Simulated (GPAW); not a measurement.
# C: accuracy against cost in an optics calculation

Aim: the local-field cutoff that the static response and the spectrum of C need.

Calculated with GPAW 26.7.0; DFT, PBE, plane-wave PAW (GPAW data sets), scalar-relativistic, RPA, optical limit.

## Step 1: The structure

The structure is cubic, space group Fd-3m (No. 227). Conventional cell: a = 3.567 Å, b = 3.567 Å, c = 3.567 Å, α = 90.00°, β = 90.00°, γ = 90.00°. Nearest to C lie 4 C at 1.54 Å.

Coordinates:

```
C
1.0
     0.00000    1.78337    1.78337
     1.78337    0.00000    1.78337
     1.78337    1.78337    0.00000
C
2
Direct
  0.75000 0.75000 0.75000
  0.50000 0.50000 0.50000
```

## Step 2: Spectrum

Transitions between filled and empty bands, summed over the zone, give the optical response, so mesh, band count and broadening shape it.

The size of the dielectric matrix is changed.

File df.py:

```python
from gpaw.response.df import DielectricFunction

df = DielectricFunction('full.gpw', frequencies={'type': 'nonlinear', 'domega0': 0.03, 'omega2': 8},
                        ecut=20,
                        eta=0.12,
                        nbands=14,
                        txt='df.txt')
for direction in ['x']:
    df.get_dielectric_function(xc='RPA', direction=direction, filename=f'df_{direction}.csv')
```

The run is started by

```
$ OMP_NUM_THREADS=1 python df.py
```

Output:

```text
Using integrator: PointIntegrator
NonLinearFrequencyDescriptor(from 0.000 to 65.392 eV, 498 points)
Nonperiodic BCs:  [False False False]
Using integrator: PointIntegrator
NonLinearFrequencyDescriptor(from 0.000 to 65.392 eV, 498 points)
Nonperiodic BCs:  [False False False]

Calculating chi0 body with:
    Ground state adapter containing:
    Number of spins: 1
    Number of kpoints: 8000
    Number of irreducible kpoints: 256
    Number of completely occupied states: 4
    Number of partially occupied states: 4

    Linear response parametrization:
    q_c: [0.0, 0.0, 0.0]
[...]
Calculating chi0 optical extensions with:
    Ground state adapter containing:
    Number of spins: 1
    Number of kpoints: 8000
    Number of irreducible kpoints: 256
    Number of completely occupied states: 4
    Number of partially occupied states: 4

    Linear response parametrization:
    Number of frequency points: 498
    Planewave cutoff: 20.0
    Number of bands: 14
    Number of planewaves: 1
    Broadening (eta): 0.12
Integrating chi0 head and wings.

Symmetries of q_c:
    Direct symmetries (Uq -> q): 24
    Indirect symmetries (TUq -> q): 24
In total 48 allowed symmetries.

256 groups of equivalent kpoints. 96.8% reduction.

Integral kind: spectral function wings
```

Wall time 4.3 s (1 thread of Arm Neoverse V1, shared host); peak memory 0.16 GiB.

Values under the direct gap are tails of Lorentzian lines. Im ε, E ∥ x against photon energy; read off at these points:

```tsv
photon energy (eV)	Im ε, E ∥ x
0.00	0
0.50	0.00545
1.00	0.0111
1.50	0.0172
2.00	0.0241
2.50	0.0321
3.00	0.0420
3.50	0.0549
4.00	0.0730
4.50	0.102
5.00	0.162
5.50	0.466
6.00	1.82
6.50	3.02
7.00	2.83
7.50	3.18
8.00	4.11
8.50	4.47
9.00	5.41
9.50	6.09
10.00	8.26
10.50	9.78
11.00	22.1
11.50	23.7
12.00	9.38
12.50	7.85
12.92	10.7
13.00	10.1
13.50	5.57
```

## Step 3: Local-field cutoff

This series holds local fields. The dielectric matrix grows with this cutoff, and its cost grows faster.

df.py, as its differences from that of step 2:

```diff
@@ -3,3 +3,3 @@
 df = DielectricFunction('full.gpw', frequencies={'type': 'nonlinear', 'domega0': 0.03, 'omega2': 8},
-                        ecut=20,
+                        ecut=35,
                         eta=0.12,
```

The other runs of the series differ from it in this setting alone.

```tsv
local-field cutoff	electronic dielectric constant ε∞, mean over x, y and z (by symmetry where fewer were run)	against the last (%)	main peak (eV)	curve against the last (%)	time	memory (GiB)
20 eV	5.928	+7.69	11.53	17.5	4.3 s	0.16
35 eV	5.928	+7.69	11.53	17.5	4.3 s	0.16
50 eV	5.779	+5.00	11.54	12.6	4.5 s	0.17
90 eV	5.779	+5.00	11.54	12.6	4.4 s	0.17
110 eV	5.696	+3.48	11.55	8.5	4.6 s	0.18
140 eV	5.577	+1.32	11.56	3.2	5 s	0.22
180 eV	5.516	+0.21	11.57	0.5	5.3 s	0.24
230 eV	5.504	+0.00	11.57	0.0	6.6 s	0.35
```

The curve's departure is the area between Im ε of a run and of the last, over the area under the last, as far as both reach. Times are for 1 thread of Arm Neoverse V1, shared host.

The Im ε has structure finer than the step of the table below, so its rows give means over 0.5 eV, whole bins alone (the curve runs from 0 to 14.0 eV). Peaks (eV: height): 20 eV 11.56: 24.1, 12.92: 10.8; 110 eV 11.56: 24.0, 12.92: 10.8; 230 eV 11.56: 23.4, 12.92: 10.8.

The runs together. The Im ε by photon energy; means over each step:

```tsv
photon energy (eV)	20 eV	110 eV	230 eV
0.5	0.00545	0.00507	0.00471
1.0	0.0111	0.0103	0.00961
1.5	0.0172	0.0160	0.0149
2.0	0.0241	0.0224	0.0208
2.5	0.0322	0.0299	0.0277
3.0	0.0421	0.0391	0.0362
3.5	0.0551	0.0511	0.0472
4.0	0.0734	0.0681	0.0627
4.5	0.103	0.0955	0.0878
5.0	0.167	0.155	0.142
5.5	0.522	0.485	0.444
6.0	1.73	1.61	1.47
6.5	2.71	2.50	2.27
7.0	2.97	2.74	2.48
7.5	3.57	3.28	2.94
8.0	4.07	3.71	3.32
8.5	4.61	4.18	3.73
9.0	5.43	4.87	4.32
9.5	6.19	5.52	4.87
10.0	8.23	7.20	6.30
10.5	10.7	9.14	7.91
11.0	20.0	17.5	15.5
11.5	20.6	20.1	19.4
12.0	9.82	10.2	10.6
12.5	8.23	8.02	7.93
13.0	9.57	9.72	9.93
13.5	5.79	6.00	6.32
```

From 180 eV on, the result stays within 1 % of the last run, at 81 % of its time. The whole curve is within 5 % from 140 eV on. The first 2 runs hold no local fields at all, since the cutoff lies under the shortest reciprocal vector.

## Step 4: What came out

```json
{
  "local-field cutoff": "180 eV (5.516, 5.3 s)"
}
```

In words: Settings that hold the static response within 1 %: local-field cutoff: 180 eV. The cheapest run is off by 7.7 %. For the whole curve within 5 %: local-field cutoff: 140 eV. The other settings weren't varied here. Convergence concerns the numerics only. Excitons and phonon-assisted transitions are missing; PBE gaps are as a rule too small, which pulls the onset down and ε∞ up. The sum runs over mesh points, so small or evenly spaced maxima can still be ripples of the mesh. The local-field cutoff is low, so local fields may not be converged.

[Machine, clock and banner lines and Python warnings are left out of the logs.]

[Logs are printed without paths, hosts, clocks, repeated set-up lines and the standing remarks that a program may print on its own settings, such as how far it seeks lower states.]

[Hosts, paths, dates, database ids (printed as entryN), source tags and the programs' standing remarks are cut or masked in the printed files.]
